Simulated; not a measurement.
# ZnO (P6_3mc): the host for defect calculations, part 2 of 3

Aim: the runs on the perfect crystal ZnO (P6_3mc) that a defect calculation needs first.

Plane-wave PAW DFT, PBE; relaxation of the host's cell and atoms; PAW set soft_1 (the session's first sound run).

So far. Step 3 (Dielectric tensors of the host): The principal values of the electronic dielectric tensor are 5.21, 5.21 and 5.27. The principal values of the static dielectric tensor are 10.46, 10.46 and 11.47.

## Step 5: Self-consistent run

This step: plane-wave PAW DFT, PBE; single point of the defect-free supercell, a test of its k-points; PAW set soft_1.

System of this step: ZnO (P6_3mc). The cell holds 72 atoms: 36 Zn and 36 O. Its edges and angles: a = 9.840 Å, b = 9.840 Å, c = 10.588 Å, α = 90.0°, β = 90.0°, γ = 120.0°.

File pristine.sampling/input.yaml:

```yaml
crystal:
  lattice:
    - [9.8398887565, 0.0, 0.0]
    - [-4.9199443782, 8.5215936335, 0.0]
    - [0.0, 0.0, 10.5879367834]
  atoms:
    - { symbol: Zn, position: [0.2222222222, 0.1111111111, 0.2507293122] }
    - { symbol: Zn, position: [0.1111111111, 0.2222222222, 0.0007293122] }
    - { symbol: O, position: [0.1111111111, 0.2222222222, 0.1902706878] }
    - { symbol: O, position: [0.2222222222, 0.1111111111, 0.4402706878] }
    - { symbol: Zn, position: [0.2222222222, 0.1111111111, 0.7507293123] }
    - { symbol: Zn, position: [0.1111111111, 0.2222222222, 0.5007293122] }
    - { symbol: O, position: [0.1111111111, 0.2222222222, 0.6902706878] }
    - { symbol: O, position: [0.2222222222, 0.1111111111, 0.9402706878] }
    - { symbol: Zn, position: [0.2222222222, 0.4444444444, 0.2507293122] }
    - { symbol: Zn, position: [0.1111111111, 0.5555555556, 0.0007293122] }
    - { symbol: O, position: [0.1111111111, 0.5555555556, 0.1902706878] }
    - { symbol: O, position: [0.2222222222, 0.4444444444, 0.4402706878] }
    - { symbol: Zn, position: [0.2222222222, 0.4444444444, 0.7507293123] }
    - { symbol: Zn, position: [0.1111111111, 0.5555555556, 0.5007293122] }
    - { symbol: O, position: [0.1111111111, 0.5555555556, 0.6902706878] }
    - { symbol: O, position: [0.2222222222, 0.4444444444, 0.9402706878] }
    - { symbol: Zn, position: [0.2222222222, 0.7777777778, 0.2507293122] }
    - { symbol: Zn, position: [0.1111111111, 0.8888888889, 0.0007293122] }
    - { symbol: O, position: [0.1111111111, 0.8888888889, 0.1902706878] }
    - { symbol: O, position: [0.2222222222, 0.7777777778, 0.4402706878] }
    - { symbol: Zn, position: [0.2222222222, 0.7777777778, 0.7507293123] }
    - { symbol: Zn, position: [0.1111111111, 0.8888888889, 0.5007293122] }
    - { symbol: O, position: [0.1111111111, 0.8888888889, 0.6902706878] }
    - { symbol: O, position: [0.2222222222, 0.7777777778, 0.9402706878] }
    - { symbol: Zn, position: [0.5555555556, 0.1111111111, 0.2507293122] }
    - { symbol: Zn, position: [0.4444444444, 0.2222222222, 0.0007293122] }
    - { symbol: O, position: [0.4444444444, 0.2222222222, 0.1902706878] }
    - { symbol: O, position: [0.5555555556, 0.1111111111, 0.4402706878] }
    - { symbol: Zn, position: [0.5555555556, 0.1111111111, 0.7507293123] }
    - { symbol: Zn, position: [0.4444444444, 0.2222222222, 0.5007293122] }
    - { symbol: O, position: [0.4444444444, 0.2222222222, 0.6902706878] }
    - { symbol: O, position: [0.5555555556, 0.1111111111, 0.9402706878] }
    - { symbol: Zn, position: [0.5555555556, 0.4444444444, 0.2507293122] }
    - { symbol: Zn, position: [0.4444444444, 0.5555555556, 0.0007293122] }
    - { symbol: O, position: [0.4444444444, 0.5555555556, 0.1902706878] }
    - { symbol: O, position: [0.5555555556, 0.4444444444, 0.4402706878] }
    - { symbol: Zn, position: [0.5555555556, 0.4444444444, 0.7507293123] }
    - { symbol: Zn, position: [0.4444444444, 0.5555555556, 0.5007293122] }
    - { symbol: O, position: [0.4444444444, 0.5555555556, 0.6902706878] }
    - { symbol: O, position: [0.5555555556, 0.4444444444, 0.9402706878] }
    - { symbol: Zn, position: [0.5555555556, 0.7777777778, 0.2507293122] }
    - { symbol: Zn, position: [0.4444444444, 0.8888888889, 0.0007293122] }
    - { symbol: O, position: [0.4444444444, 0.8888888889, 0.1902706878] }
    - { symbol: O, position: [0.5555555556, 0.7777777778, 0.4402706878] }
    - { symbol: Zn, position: [0.5555555556, 0.7777777778, 0.7507293123] }
    - { symbol: Zn, position: [0.4444444444, 0.8888888889, 0.5007293122] }
    - { symbol: O, position: [0.4444444444, 0.8888888889, 0.6902706878] }
    - { symbol: O, position: [0.5555555556, 0.7777777778, 0.9402706878] }
    - { symbol: Zn, position: [0.8888888889, 0.1111111111, 0.2507293122] }
    - { symbol: Zn, position: [0.7777777778, 0.2222222222, 0.0007293122] }
    - { symbol: O, position: [0.7777777778, 0.2222222222, 0.1902706878] }
    - { symbol: O, position: [0.8888888889, 0.1111111111, 0.4402706878] }
    - { symbol: Zn, position: [0.8888888889, 0.1111111111, 0.7507293123] }
    - { symbol: Zn, position: [0.7777777778, 0.2222222222, 0.5007293122] }
    - { symbol: O, position: [0.7777777778, 0.2222222222, 0.6902706878] }
    - { symbol: O, position: [0.8888888889, 0.1111111111, 0.9402706878] }
    - { symbol: Zn, position: [0.8888888889, 0.4444444444, 0.2507293122] }
    - { symbol: Zn, position: [0.7777777778, 0.5555555556, 0.0007293122] }
    - { symbol: O, position: [0.7777777778, 0.5555555556, 0.1902706878] }
    - { symbol: O, position: [0.8888888889, 0.4444444444, 0.4402706878] }
    - { symbol: Zn, position: [0.8888888889, 0.4444444444, 0.7507293123] }
    - { symbol: Zn, position: [0.7777777778, 0.5555555556, 0.5007293122] }
    - { symbol: O, position: [0.7777777778, 0.5555555556, 0.6902706878] }
    - { symbol: O, position: [0.8888888889, 0.4444444444, 0.9402706878] }
    - { symbol: Zn, position: [0.8888888889, 0.7777777778, 0.2507293122] }
    - { symbol: Zn, position: [0.7777777778, 0.8888888889, 0.0007293122] }
    - { symbol: O, position: [0.7777777778, 0.8888888889, 0.1902706878] }
    - { symbol: O, position: [0.8888888889, 0.7777777778, 0.4402706878] }
    - { symbol: Zn, position: [0.8888888889, 0.7777777778, 0.7507293123] }
    - { symbol: Zn, position: [0.7777777778, 0.8888888889, 0.5007293122] }
    - { symbol: O, position: [0.7777777778, 0.8888888889, 0.6902706878] }
    - { symbol: O, position: [0.8888888889, 0.7777777778, 0.9402706878] }
basis:
  ecutwfc: 420
  xc_grid: 2
hamiltonian:
  xc: pbe
  pseudopotentials: { kind: paw, paw: { folder: soft_1 } }
kpoints:
  mp_grid: { grid: [1, 1, 1] }
scf:
  occupations: { method: fermi_dirac, width: 0.01 }
  max_iter: 80
```

Launch:

```bash
$ dft run input.yaml --threads 4 --pin off --max-ram 7536MiB --backend cpu --events-out ev --progress --plain --runs-dir out
```

Numbers of over 12 decimals in the logs are rounded to 6 here.

Log:

```text
[...]
Crystal: 72 atoms, lattice volume = 887.815 Å³
Basis set: ecut = 420 eV, 17399 PW (Γ), exchange–correlation on 144×144×144 points (8 copies of the dense FFT grid, shifted against one another)
Bands: 396, of which v1, the nominal top of the filled ones, is band 324 counted from 1 (323 counted from 0)
Symmetry: 216 space group operations
[...]
k-points: 1
[...]
SCF iter   1: F=—  HF=-139941.488932 eV  |F-HF|=—  |Δ(HF+E_count)|=         —  Δρ=1.08e-1  dr2=5.56e1  ethr=3.10e-3  ⟨swp⟩=5.0  Hψ=1560  notcnv=0  defer=43
[...]
SCF iter   5: F=—  HF=-139924.474589 eV  |F-HF|=—  |Δ(HF+E_count)|=   1.67e-1  Δρ=1.86e-3  dr2=3.83e-2  ethr=4.82e-5  ⟨swp⟩=3.0  Hψ=735  notcnv=0  defer=42
automatic band count: iteration 5 solves 375 bands in place of 396: the levels show a gap, and the empty bands left out lie too high to hold charge; the band table lists the bands solved (type scf.n_extra_bands for more)
SCF iter   6: F=—  HF=-139924.482674 eV  |F-HF|=—  |Δ(HF+E_count)|=   8.08e-3  Δρ=7.90e-4  dr2=3.67e-3  ethr=5.91e-6  ⟨swp⟩=2.0  Hψ=657  notcnv=0  defer=42
[...]
SCF iter   9: F=-139924.487846 eV  HF=-139924.487846 eV  |F-HF|=3.71e-7  |Δ(HF+E_count)|=   1.99e-5  Δρ=5.37e-6  dr2=2.90e-7  ethr=1.37e-10  ⟨swp⟩=2.0  Hψ=1031  notcnv=0
SCF 1 converged in 9 iterations: F = -139924.487846 eV  dr2 = 2.90e-7
[...]
SCF converged after 9 iterations
Free energy (F): -139924.487846 eV
[...]
Internal energy: -139924.487846 eV  (E = F + TS)
E sigma→0 (E₀):  -139924.487846 eV
Fermi energy:    7.074773 eV
[...]
```

It took 7 s on 4 threads of Arm Neoverse V2, shared host; peak memory 1.3 GiB.

Numbers from this step:

```
energy over dense mesh : 0.03035 eV/atom
```

## Step 6: Defect free supercell relaxed from its symmetric sites

This cell, the one that will hold the defects, is built from the relaxed host. Its coarser k-points can move the atoms a little, so it is relaxed from the symmetric sites, as the reference for the test of stability.

This step: plane-wave PAW DFT, PBE; relaxation of the defect-free supercell from its symmetric sites; PAW set soft_1.

pristine.symmetric/input.yaml, as its differences from pristine.sampling/input.yaml of step 5:

```diff
@@ -89 +89,12 @@
   max_iter: 80
+output:
+  forces: true
+relax:
+  f_tol: 0.01
+  max_steps: 60
+  escape_saddle: false
+checkpoint:
+  write: "../pristine.symmetric.run"
+  compress: false
+  write_wavefunctions: false
+  write_every: 100000
```

Log:

```text
[...]
Crystal: 72 atoms, lattice volume = 887.815 Å³
Basis set: ecut = 420 eV, 17399 PW (Γ), exchange–correlation on 144×144×144 points (8 copies of the dense FFT grid, shifted against one another)
Bands: 396, of which v1, the nominal top of the filled ones, is band 324 counted from 1 (323 counted from 0)
Symmetry: 216 space group operations
[...]
k-points: 1
[...]
SCF iter   1: F=—  HF=-139941.488924 eV  |F-HF|=—  |Δ(HF+E_count)|=         —  Δρ=1.08e-1  dr2=5.56e1  ethr=3.10e-3  ⟨swp⟩=5.0  Hψ=1560  notcnv=0  defer=43
[...]
SCF iter   9: F=-139924.487846 eV  HF=-139924.487846 eV  |F-HF|=3.73e-7  |Δ(HF+E_count)|=   1.98e-5  Δρ=5.36e-6  dr2=2.90e-7  ethr=3.86e-10  ⟨swp⟩=4.0  Hψ=1299  notcnv=0
SCF 1 converged in 9 iterations: F = -139924.487846 eV  dr2 = 2.90e-7
[...]
relax step   1: F+E_penalty+E_count = -139924.48784619 eV  Δ(F+E_penalty+E_count) = +0.000e0 eV  max|allowed force component| = 1.665e-2 eV/Å  Δτ_max = 0.0000 Å  (9 SCF iters, dr2 threshold 2.50e-6 eV, accepted)
[...]
relax step   2: F+E_penalty+E_count = -139924.48813492 eV  Δ(F+E_penalty+E_count) = -2.887e-4 eV  max|allowed force component| = 1.377e-2 eV/Å  Δτ_max = 0.0003 Å  (4 SCF iters, accepted)
SCF iter   1: F=—  HF=-139924.488062 eV  |F-HF|=—  |Δ(HF+E_count)|=         —  Δρ=2.61e-4  dr2=2.57e-4  ethr=4.04e-7  ⟨swp⟩=5.0  Hψ=1056  notcnv=0  defer=63
[...]
SCF iter   5: F=-139924.488752 eV  HF=-139924.488752 eV  |F-HF|=4.80e-8  |Δ(HF+E_count)|=   3.14e-8  Δρ=3.44e-6  dr2=7.13e-8  ethr=1.54e-11  ⟨swp⟩=4.0  Hψ=1336  notcnv=0
SCF 3 converged in 5 iterations: F = -139924.488752 eV  dr2 = 7.13e-8
relax step   3: F+E_penalty+E_count = -139924.48875167 eV  Δ(F+E_penalty+E_count) = -6.167e-4 eV  max|allowed force component| = 1.772e-4 eV/Å  Δτ_max = 0.0013 Å  (5 SCF iters, accepted)
SCF converged after 5 iterations
Free energy (F): -139924.488752 eV
[...]
Internal energy: -139924.488752 eV  (E = F + TS)
E sigma→0 (E₀):  -139924.488752 eV
Fermi energy:    7.074077 eV
[...]
--- Forces (eV/Å), atoms counted from 1 ---
  atom   1  Zn    -0.00000000    -0.00000000    -0.00018000
  atom   2  Zn     0.00000000    -0.00000000    -0.00018000
  atom   3  O     -0.00000000     0.00000000     0.00017436
  atom   4  O      0.00000000     0.00000000     0.00017436
  atom   5  Zn    -0.00000000    -0.00000000    -0.00018000
  atom   6  Zn     0.00000000    -0.00000000    -0.00018000
  atom   7  O     -0.00000000     0.00000000     0.00017436
  atom   8  O      0.00000000     0.00000000     0.00017436
  atom   9  Zn    -0.00000000    -0.00000000    -0.00018000
  atom  10  Zn     0.00000000    -0.00000000    -0.00018000
  atom  11  O     -0.00000000     0.00000000     0.00017436
  atom  12  O      0.00000000     0.00000000     0.00017436
  atom  13  Zn    -0.00000000    -0.00000000    -0.00018000
  atom  14  Zn     0.00000000    -0.00000000    -0.00018000
  atom  15  O     -0.00000000     0.00000000     0.00017436
  atom  16  O      0.00000000     0.00000000     0.00017436
  atom  17  Zn    -0.00000000    -0.00000000    -0.00018000
  atom  18  Zn     0.00000000    -0.00000000    -0.00018000
  atom  19  O      0.00000000     0.00000000     0.00017436
  atom  20  O      0.00000000     0.00000000     0.00017436
  atom  21  Zn    -0.00000000    -0.00000000    -0.00018000
  atom  22  Zn     0.00000000    -0.00000000    -0.00018000
  atom  23  O     -0.00000000     0.00000000     0.00017436
  atom  24  O      0.00000000     0.00000000     0.00017436
  atom  25  Zn    -0.00000000    -0.00000000    -0.00018000
  atom  26  Zn     0.00000000    -0.00000000    -0.00018000
  atom  27  O      0.00000000     0.00000000     0.00017436
  atom  28  O     -0.00000000     0.00000000     0.00017436
  atom  29  Zn    -0.00000000    -0.00000000    -0.00018000
  atom  30  Zn     0.00000000    -0.00000000    -0.00018000
  atom  31  O     -0.00000000     0.00000000     0.00017436
  atom  32  O      0.00000000     0.00000000     0.00017436
  atom  33  Zn    -0.00000000    -0.00000000    -0.00018000
  atom  34  Zn     0.00000000    -0.00000000    -0.00018000
  atom  35  O     -0.00000000     0.00000000     0.00017436
  atom  36  O      0.00000000     0.00000000     0.00017436
  atom  37  Zn    -0.00000000    -0.00000000    -0.00018000
  atom  38  Zn     0.00000000    -0.00000000    -0.00018000
  atom  39  O      0.00000000     0.00000000     0.00017436
  atom  40  O      0.00000000     0.00000000     0.00017436
[...]
atom  61  Zn    -0.00000000    -0.00000000    -0.00018000
  atom  62  Zn     0.00000000    -0.00000000    -0.00018000
  atom  63  O     -0.00000000     0.00000000     0.00017436
  atom  64  O      0.00000000     0.00000000     0.00017436
  atom  65  Zn    -0.00000000    -0.00000000    -0.00018000
  atom  66  Zn     0.00000000    -0.00000000    -0.00018000
  atom  67  O     -0.00000000     0.00000000     0.00017436
  atom  68  O      0.00000000     0.00000000     0.00017436
  atom  69  Zn    -0.00000000    -0.00000000    -0.00018000
  atom  70  Zn     0.00000000    -0.00000000    -0.00018000
  atom  71  O     -0.00000000     0.00000000     0.00017436
  atom  72  O      0.00000000     0.00000000     0.00017436
  max |Σ_I F_I| component: 2.03e-4 eV/Å
--- Relaxed structure (3 steps of the walk, 3 accepted, 0 SCFs on fresh bases) ---
  F+E_penalty+E_count = -139924.48875167 eV   max|allowed force component| = 1.772e-4 eV/Å
  atoms:
    - { symbol: Zn, position: [0.222222, 0.111111, 0.250873] }
    - { symbol: Zn, position: [0.111111, 0.222222, 0.000873] }
    - { symbol: O, position: [0.111111, 0.222222, 0.190127] }
    - { symbol: O, position: [0.222222, 0.111111, 0.440127] }
    - { symbol: Zn, position: [0.222222, 0.111111, 0.750873] }
    - { symbol: Zn, position: [0.111111, 0.222222, 0.500873] }
    - { symbol: O, position: [0.111111, 0.222222, 0.690127] }
    - { symbol: O, position: [0.222222, 0.111111, 0.940127] }
    - { symbol: Zn, position: [0.222222, 0.444444, 0.250873] }
    - { symbol: Zn, position: [0.111111, 0.555556, 0.000873] }
    - { symbol: O, position: [0.111111, 0.555556, 0.190127] }
    - { symbol: O, position: [0.222222, 0.444444, 0.440127] }
    - { symbol: Zn, position: [0.222222, 0.444444, 0.750873] }
    - { symbol: Zn, position: [0.111111, 0.555556, 0.500873] }
    - { symbol: O, position: [0.111111, 0.555556, 0.690127] }
    - { symbol: O, position: [0.222222, 0.444444, 0.940127] }
    - { symbol: Zn, position: [0.222222, 0.777778, 0.250873] }
    - { symbol: Zn, position: [0.111111, 0.888889, 0.000873] }
    - { symbol: O, position: [0.111111, 0.888889, 0.190127] }
    - { symbol: O, position: [0.222222, 0.777778, 0.440127] }
    - { symbol: Zn, position: [0.222222, 0.777778, 0.750873] }
    - { symbol: Zn, position: [0.111111, 0.888889, 0.500873] }
    - { symbol: O, position: [0.111111, 0.888889, 0.690127] }
    - { symbol: O, position: [0.222222, 0.777778, 0.940127] }
    - { symbol: Zn, position: [0.555556, 0.111111, 0.250873] }
    - { symbol: Zn, position: [0.444444, 0.222222, 0.000873] }
    - { symbol: O, position: [0.444444, 0.222222, 0.190127] }
    - { symbol: O, position: [0.555556, 0.111111, 0.440127] }
    - { symbol: Zn, position: [0.555556, 0.111111, 0.750873] }
    - { symbol: Zn, position: [0.444444, 0.222222, 0.500873] }
    - { symbol: O, position: [0.444444, 0.222222, 0.690127] }
    - { symbol: O, position: [0.555556, 0.111111, 0.940127] }
    - { symbol: Zn, position: [0.555556, 0.444444, 0.250873] }
    - { symbol: Zn, position: [0.444444, 0.555556, 0.000873] }
    - { symbol: O, position: [0.444444, 0.555556, 0.190127] }
    - { symbol: O, position: [0.555556, 0.444444, 0.440127] }
    - { symbol: Zn, position: [0.555556, 0.444444, 0.750873] }
    - { symbol: Zn, position: [0.444444, 0.555556, 0.500873] }
    - { symbol: O, position: [0.444444, 0.555556, 0.690127] }
    - { symbol: O, position: [0.555556, 0.444444, 0.940127] }
    - { symbol: Zn, position: [0.555556, 0.777778, 0.250873] }
    - { symbol: Zn, position: [0.444444, 0.888889, 0.000873] }
    - { symbol: O, position: [0.444444, 0.888889, 0.190127] }
    - { symbol: O, position: [0.555556, 0.777778, 0.440127] }
    - { symbol: Zn, position: [0.555556, 0.777778, 0.750873] }
    - { symbol: Zn, position: [0.444444, 0.888889, 0.500873] }
    - { symbol: O, position: [0.444444, 0.888889, 0.690127] }
    - { symbol: O, position: [0.555556, 0.777778, 0.940127] }
    - { symbol: Zn, position: [0.888889, 0.111111, 0.250873] }
    - { symbol: Zn, position: [0.777778, 0.222222, 0.000873] }
    - { symbol: O, position: [0.777778, 0.222222, 0.190127] }
    - { symbol: O, position: [0.888889, 0.111111, 0.440127] }
    - { symbol: Zn, position: [0.888889, 0.111111, 0.750873] }
    - { symbol: Zn, position: [0.777778, 0.222222, 0.500873] }
    - { symbol: O, position: [0.777778, 0.222222, 0.690127] }
    - { symbol: O, position: [0.888889, 0.111111, 0.940127] }
    - { symbol: Zn, position: [0.888889, 0.444444, 0.250873] }
    - { symbol: Zn, position: [0.777778, 0.555556, 0.000873] }
    - { symbol: O, position: [0.777778, 0.555556, 0.190127] }
    - { symbol: O, position: [0.888889, 0.444444, 0.440127] }
    - { symbol: Zn, position: [0.888889, 0.444444, 0.750873] }
    - { symbol: Zn, position: [0.777778, 0.555556, 0.500873] }
    - { symbol: O, position: [0.777778, 0.555556, 0.690127] }
    - { symbol: O, position: [0.888889, 0.444444, 0.940127] }
    - { symbol: Zn, position: [0.888889, 0.777778, 0.250873] }
    - { symbol: Zn, position: [0.777778, 0.888889, 0.000873] }
    - { symbol: O, position: [0.777778, 0.888889, 0.190127] }
    - { symbol: O, position: [0.888889, 0.777778, 0.440127] }
    - { symbol: Zn, position: [0.888889, 0.777778, 0.750873] }
    - { symbol: Zn, position: [0.777778, 0.888889, 0.500873] }
    - { symbol: O, position: [0.777778, 0.888889, 0.690127] }
    - { symbol: O, position: [0.888889, 0.777778, 0.940127] }
```

The job ended after 16 s (4 threads; peak memory 1.3 GiB; 60 s of CPU time).

No atom moved by 0.005 Å in the relaxation.

(Part 2 of 3 ends here.)

[Logs are printed without paths, hosts, clocks, repeated set-up lines and the standing remarks that a program may print on its own settings, such as how far it seeks lower states.]

[Hosts, paths, dates, database ids (printed as entryN), source tags and the programs' standing remarks are cut or masked in the printed files.]

[Runs of the host that timed out are not shown.]

[For some hosts the program warned that the k-mesh of the response run may be too coarse for force constants and the static dielectric constant; such warnings are not always shown.]

[The program warned that the k-mesh of a response run behind this text may be too coarse: force constants, and the static dielectric constant and all else formed from them, are not shown converged.]
